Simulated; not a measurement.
# Phonons of Sr3SnO (Pm-3m) against volume, part 2 of 2

Aim: how the phonons of Sr3SnO (Pm-3m) shift with volume, and the thermal expansion that follows.

DFT PBEsol, scalar-relativistic, plane waves, PAW; PAW set soft_1.

So far, highest frequency on the path or at a solved wavevector (cm⁻¹): step 2 (response at finite wavevector) 346; step 4 (phonons at the other volume, volume ratio 0.97) 360.

## Step 5: Relaxing at another volume, volume ratio 1.03

The volume is scaled by 1.03 and held; symmetry leaves nothing to relax, so this is a single point. The modes can then be followed against volume.

Contents of input.yaml:

```yaml
crystal:
  lattice:
    - [5.1425320142, 0.0, 0.0]
    - [0.0, 5.1425320142, 0.0]
    - [0.0, 0.0, 5.1425320142]
  atoms:
    - { symbol: Sr, position: [0.0, 0.5, 0.5] }
    - { symbol: Sr, position: [0.5, 0.0, 0.5] }
    - { symbol: Sr, position: [0.5, 0.5, 0.0] }
    - { symbol: Sn, position: [0.0, 0.0, 0.0] }
    - { symbol: O, position: [0.5, 0.5, 0.5] }
kpoints:
  mp_grid: { grid: [8, 8, 8] }
hamiltonian:
  xc: pbesol
  pseudopotentials: { kind: paw, paw: { folder: soft_1 }, xc_functional: pbe }
scf:
  occupations: { method: methfessel_paxton, width: 0.2 }
output:
  forces: true
  stress: true
  eigenvalues: true
```

Started as:

```
dft run input.yaml --threads 4 --pin off --max-ram 10240MiB --backend cpu --events-out ev --progress --plain --runs-dir out
```

Numbers of over 12 decimals in the logs are rounded to 6 here.

The program printed:

```text
[...]
Crystal: 5 atoms, lattice volume = 135.998 Å³
Basis set: ecut = 420 eV, 2601 PW (Γ), exchange–correlation on 72×72×72 points (8 copies of the dense FFT grid, shifted against one another)
Bands: 30, of which v1, the nominal top of the filled ones, is band 25 counted from 1 (24 counted from 0)
Symmetry: 48 space group operations
[...]
k-points: 35 of 512
[...]
k-point 0: bands = [... 21 lower, 5.6712, 9.0255, 9.0255, 9.2831, 9.2831, 9.2831, 9.7626, 9.7626, ... 1 higher]
  k-point 1: bands = [... 21 lower, 5.6517, 8.2060, 8.9898, 8.9898, 9.1556, 9.6440, 9.8168, 10.1741, ... 1 higher]
  k-point 2: bands = [... 21 lower, 5.6069, 7.2567, 8.6549, 8.6549, 9.5220, 9.9665, 10.0824, 10.8647, ... 1 higher]
  k-point 34: bands = [... 21 lower, 4.2674, 8.1356, 8.1356, 8.1356, 10.0246, 10.0246, 10.0246, 12.0026, ... 1 higher]
[key lines of the parts left out:]
SCF converged after 10 iterations
Free energy (F): -16992.703383 eV
Fermi energy:    9.118976 eV
P = ⅓ Tr σ = -1.3515 GPa (-13.515 kbar)
```

Run time: 2.6 s. Hardware: 4 threads of Arm Neoverse V2, shared host; peak memory 0.48 GiB; 9.6 s of CPU time.

Numbers from this step:

```
pressure        : -1.351 GPa
volume per atom : 27.20 Å³
```

The run ends at a pressure of -1.35 GPa.

## Step 6: Phonons at the other volume, volume ratio 1.03

The phonons are repeated at this volume on the same k and q meshes.

Changes to input.yaml since step 5:

```diff
@@ -19,4 +19,11 @@
 output:
-  forces: true
-  stress: true
   eigenvalues: true
+phonons:
+  method: dfpt
+  qmesh: [2, 2, 2]
+  temperatures: { t_max: 1000, t_step: 50 }
+  qpath:
+    path:
+      - [[0.0, 0.0, 0.0], [0.0, 0.5, 0.0], [0.5, 0.5, 0.0], [0.0, 0.0, 0.0], [0.5, 0.5, 0.5], [0.0, 0.5, 0.0]]
+      - [[0.5, 0.5, 0.5], [0.5, 0.5, 0.0]]
+    npoints: 10
```

The program printed:

```text
[...]
Crystal: 5 atoms, lattice volume = 135.998 Å³
Basis set: ecut = 420 eV, 2601 PW (Γ), exchange–correlation on 72×72×72 points (8 copies of the dense FFT grid, shifted against one another)
Bands: 30, of which v1, the nominal top of the filled ones, is band 25 counted from 1 (24 counted from 0)
Symmetry: 48 space group operations
k-points: 35 of 512
[...]
k-point 34: bands = [... 21 lower, 4.2674, 8.1356, 8.1356, 8.1356, 10.0246, 10.0246, 10.0246, 12.0026, ... 6 higher]
[...]
ASR residual: 7.911e-5 → 0.000e0 eV/Å²; symmetrization residual: 4.292e-6 eV/Å²
  ASR residual per site (eV/Å²): 5.91e-5 5.91e-5 5.91e-5 2.05e-5 7.91e-5
[...]
--- Phonons (arbitrary-q DFPT): 4 irreducible q on the 2×2×2 mesh ---
[...]
interpolated dispersion: 62 rows × 15 modes
[...]
[key lines of the parts left out:]
SCF converged after 11 iterations
Free energy (F): -16992.703383 eV
Fermi energy:    9.118967 eV
```

Elapsed: 4.7 min, on 4 threads; peak memory 1.6 GiB; 18 min of CPU time.

This step gave:

| Item | Value |
| --- | --- |
| sum-rule residual before enforcement | 7.91e-5 eV/Å² |
| highest frequency on the path or at a solved wavevector | 332.4 cm⁻¹ |
| mean frequency | 133.2 cm⁻¹ |
| Debye temperature (second moment) | 287 K |
| logarithmic mean frequency | 113.3 cm⁻¹ |
| highest optical mode at the zone centre (no LO-TO term) | 232.4 cm⁻¹ |
| lowest optical zone-centre mode | 79.41 cm⁻¹ |
| lowest mode on the q mesh (acoustic modes at Γ apart) | 27.34 cm⁻¹ |
| zero-point energy per atom | 24.77 meV |
| heat capacity at 300 K | 23.87 J/(mol atoms K) |
| vibrational entropy at 300 K | 40.71 J/(mol atoms K) |
| edges of the widest gap between branches, on path and mesh | 210, 230.9 cm⁻¹ |

The highest optical mode at the zone centre (no LO-TO term) is 232.4 cm⁻¹, -14.4 cm⁻¹ against the base run.

## Step 7: Grüneisen parameters

The Grüneisen parameter of a mode is minus the logarithmic change of its frequency with volume, −d ln ω / d ln V; weighted by heat capacity it gives the expansion.

Numbers from this step:

```yaml
bulk_modulus: 49 GPa
```

The phonon branches at the labelled points (cm⁻¹):

| point | branch 1 | branch 2 | branch 3 | branch 4 | branch 12 | branch 13 | branch 14 | branch 15 |
| --- | --- | --- | --- | --- | --- | --- | --- | --- |
| Γ | 0 | 0 | 0 | 86 | 160 | 247 | 247 | 247 |
| halfway | 43 | 43 | 67 | 82 | 160 | 249 | 249 | 300 |
| X | 67 | 67 | 74 | 74 | 157 | 251 | 251 | 346 |
| halfway | 55 | 74 | 78 | 80 | 181 | 250 | 286 | 332 |
| M | 36 | 82 | 85 | 85 | 194 | 248 | 317 | 317 |
| halfway | 46 | 59 | 73 | 84 | 175 | 249 | 293 | 293 |
| Γ | 0 | 0 | 0 | 86 | 160 | 247 | 247 | 247 |
| halfway | 53 | 53 | 60 | 86 | 188 | 290 | 290 | 290 |
| R | 30 | 30 | 30 | 88 | 218 | 324 | 324 | 324 |
| halfway | 49 | 60 | 63 | 85 | 196 | 287 | 288 | 326 |
| X | 67 | 67 | 74 | 74 | 157 | 251 | 251 | 346 |
| jump to R | 30 | 30 | 30 | 88 | 218 | 324 | 324 | 324 |
| halfway | 33 | 57 | 57 | 85 | 207 | 288 | 320 | 320 |
| M | 36 | 82 | 85 | 85 | 194 | 248 | 317 | 317 |

The same for volume x 0.97:

| point | branch 1 | branch 2 | branch 3 | branch 4 | branch 12 | branch 13 | branch 14 | branch 15 |
| --- | --- | --- | --- | --- | --- | --- | --- | --- |
| Γ | 0 | 0 | 0 | 87 | 166 | 263 | 263 | 263 |
| X | 70 | 70 | 77 | 77 | 165 | 268 | 268 | 360 |
| M | 40 | 88 | 88 | 88 | 202 | 267 | 334 | 334 |
| Γ | 0 | 0 | 0 | 87 | 166 | 263 | 263 | 263 |
| R | 32 | 32 | 32 | 91 | 227 | 341 | 341 | 341 |
| X | 70 | 70 | 77 | 77 | 165 | 268 | 268 | 360 |
| R | 32 | 32 | 32 | 91 | 227 | 341 | 341 | 341 |
| M | 40 | 88 | 88 | 88 | 202 | 267 | 334 | 334 |

The same for volume x 1.03:

| point | branch 1 | branch 2 | branch 3 | branch 4 | branch 12 | branch 13 | branch 14 | branch 15 |
| --- | --- | --- | --- | --- | --- | --- | --- | --- |
| Γ | 0 | 0 | 0 | 79 | 152 | 232 | 232 | 232 |
| X | 64 | 64 | 72 | 72 | 149 | 236 | 236 | 332 |
| M | 33 | 78 | 82 | 82 | 186 | 231 | 301 | 301 |
| Γ | 0 | 0 | 0 | 79 | 152 | 232 | 232 | 232 |
| R | 27 | 27 | 27 | 84 | 210 | 308 | 308 | 308 |
| X | 64 | 64 | 72 | 72 | 149 | 236 | 236 | 332 |
| R | 27 | 27 | 27 | 84 | 210 | 308 | 308 | 308 |
| M | 33 | 78 | 82 | 82 | 186 | 231 | 301 | 301 |

Mode Grueneisen parameter -dln(w)/dln(V), modes matched by rank; at Γ the acoustic branches take the value of a neighbouring point of the path. Mode grüneisen parameters along the path, in :

| point | branch 1 | branch 2 | branch 3 | branch 4 | branch 12 | branch 13 | branch 14 | branch 15 |
| --- | --- | --- | --- | --- | --- | --- | --- | --- |
| Γ | 0.54 | 0.54 | 1.82 | 1.47 | 1.45 | 2.06 | 2.06 | 2.06 |
| halfway | 0.85 | 0.85 | 1.65 | 1.48 | 1.69 | 2.10 | 2.10 | 1.55 |
| X | 1.37 | 1.37 | 1.10 | 1.10 | 1.70 | 2.13 | 2.13 | 1.33 |
| halfway | 1.64 | 1.65 | 1.41 | 1.10 | 1.36 | 2.27 | 1.88 | 1.53 |
| M | 2.89 | 1.98 | 1.06 | 1.06 | 1.34 | 2.41 | 1.76 | 1.76 |
| halfway | 2.12 | 0.82 | 1.04 | 1.63 | 1.40 | 2.18 | 1.72 | 1.70 |
| Γ | 2.12 | 0.64 | 1.30 | 1.47 | 1.45 | 2.06 | 2.06 | 2.06 |
| halfway | 1.89 | 1.89 | 1.14 | 1.79 | 1.25 | 1.80 | 1.80 | 1.82 |
| R | 2.75 | 2.75 | 2.75 | 1.31 | 1.27 | 1.72 | 1.72 | 1.72 |
| halfway | 1.69 | 1.70 | 1.43 | 1.37 | 1.24 | 1.92 | 1.91 | 1.63 |
| X | 1.37 | 1.37 | 1.10 | 1.10 | 1.70 | 2.13 | 2.13 | 1.33 |
| jump to R | 2.75 | 2.75 | 2.75 | 1.31 | 1.27 | 1.72 | 1.72 | 1.72 |
| halfway | 2.86 | 1.44 | 1.44 | 1.64 | 1.25 | 1.95 | 1.74 | 1.74 |
| M | 2.89 | 1.98 | 1.06 | 1.06 | 1.34 | 2.41 | 1.76 | 1.76 |

(dS/dlnV)/C_V. The thermodynamic Grueneisen parameter by temperature:

| temperature (K) | thermodynamic Grueneisen parameter |
| --- | --- |
| 50 | 1.51 |
| 100 | 1.51 |
| 150 | 1.53 |
| 200 | 1.53 |
| 250 | 1.54 |
| 300 | 1.54 |
| 350 | 1.54 |
| 400 | 1.54 |
| 450 | 1.54 |
| 500 | 1.54 |
| 550 | 1.54 |
| 600 | 1.54 |
| 650 | 1.54 |
| 700 | 1.54 |
| 750 | 1.54 |
| 800 | 1.54 |
| 850 | 1.54 |
| 900 | 1.54 |
| 950 | 1.54 |
| 1000 | 1.55 |

Gamma C_V/(B V) at the static volume. The volume expansion by temperature:

| temperature (K) | volume expansion (1e-6/K) |
| --- | --- |
| 50 | 20.6 |
| 100 | 34.8 |
| 150 | 41.1 |
| 200 | 44.3 |
| 250 | 46.0 |
| 300 | 47.0 |
| 350 | 47.6 |
| 400 | 48.0 |
| 450 | 48.3 |
| 500 | 48.5 |
| 550 | 48.7 |
| 600 | 48.8 |
| 650 | 48.9 |
| 700 | 49.0 |
| 750 | 49.0 |
| 800 | 49.1 |
| 850 | 49.1 |
| 900 | 49.2 |
| 950 | 49.2 |
| 1000 | 49.2 |

## Step 8: Summary of results

| Item | Value |
| --- | --- |
| bulk modulus | 49 GPa |
| thermodynamic Grüneisen parameter at 300 K | 1.54 |
| volume expansion at 300 K, estimated | 46.95 × 10⁻⁶ K⁻¹ |

In words: By this estimate the volume grows by 47.0 × 10⁻⁶ per kelvin at 300 K. The highest optical mode at Γ goes from 263 to 232 cm⁻¹ as the cell grows, a Grüneisen parameter of 2.07. Mode parameters on the path run from 0.54 to 3.0, with a median of 1.5. Branches are matched by rank, so values near crossings are rough. The expansion is the Grüneisen estimate at the static volume, with the static bulk modulus. With no gap, or one that is small against the smearing, the frequencies hang on the k mesh and the smearing, most of all near Kohn anomalies. Spin-orbit coupling is left out, which can matter for the heavy elements here. The PAW files were made for PBE and serve the other functionals too.

[Logs are printed without paths, hosts, clocks, repeated set-up lines and the standing remarks that a program may print on its own settings, such as how far it seeks lower states.]

[Hosts, paths, dates, database ids (printed as entryN), source tags and the programs' standing remarks are cut or masked in the printed files.]
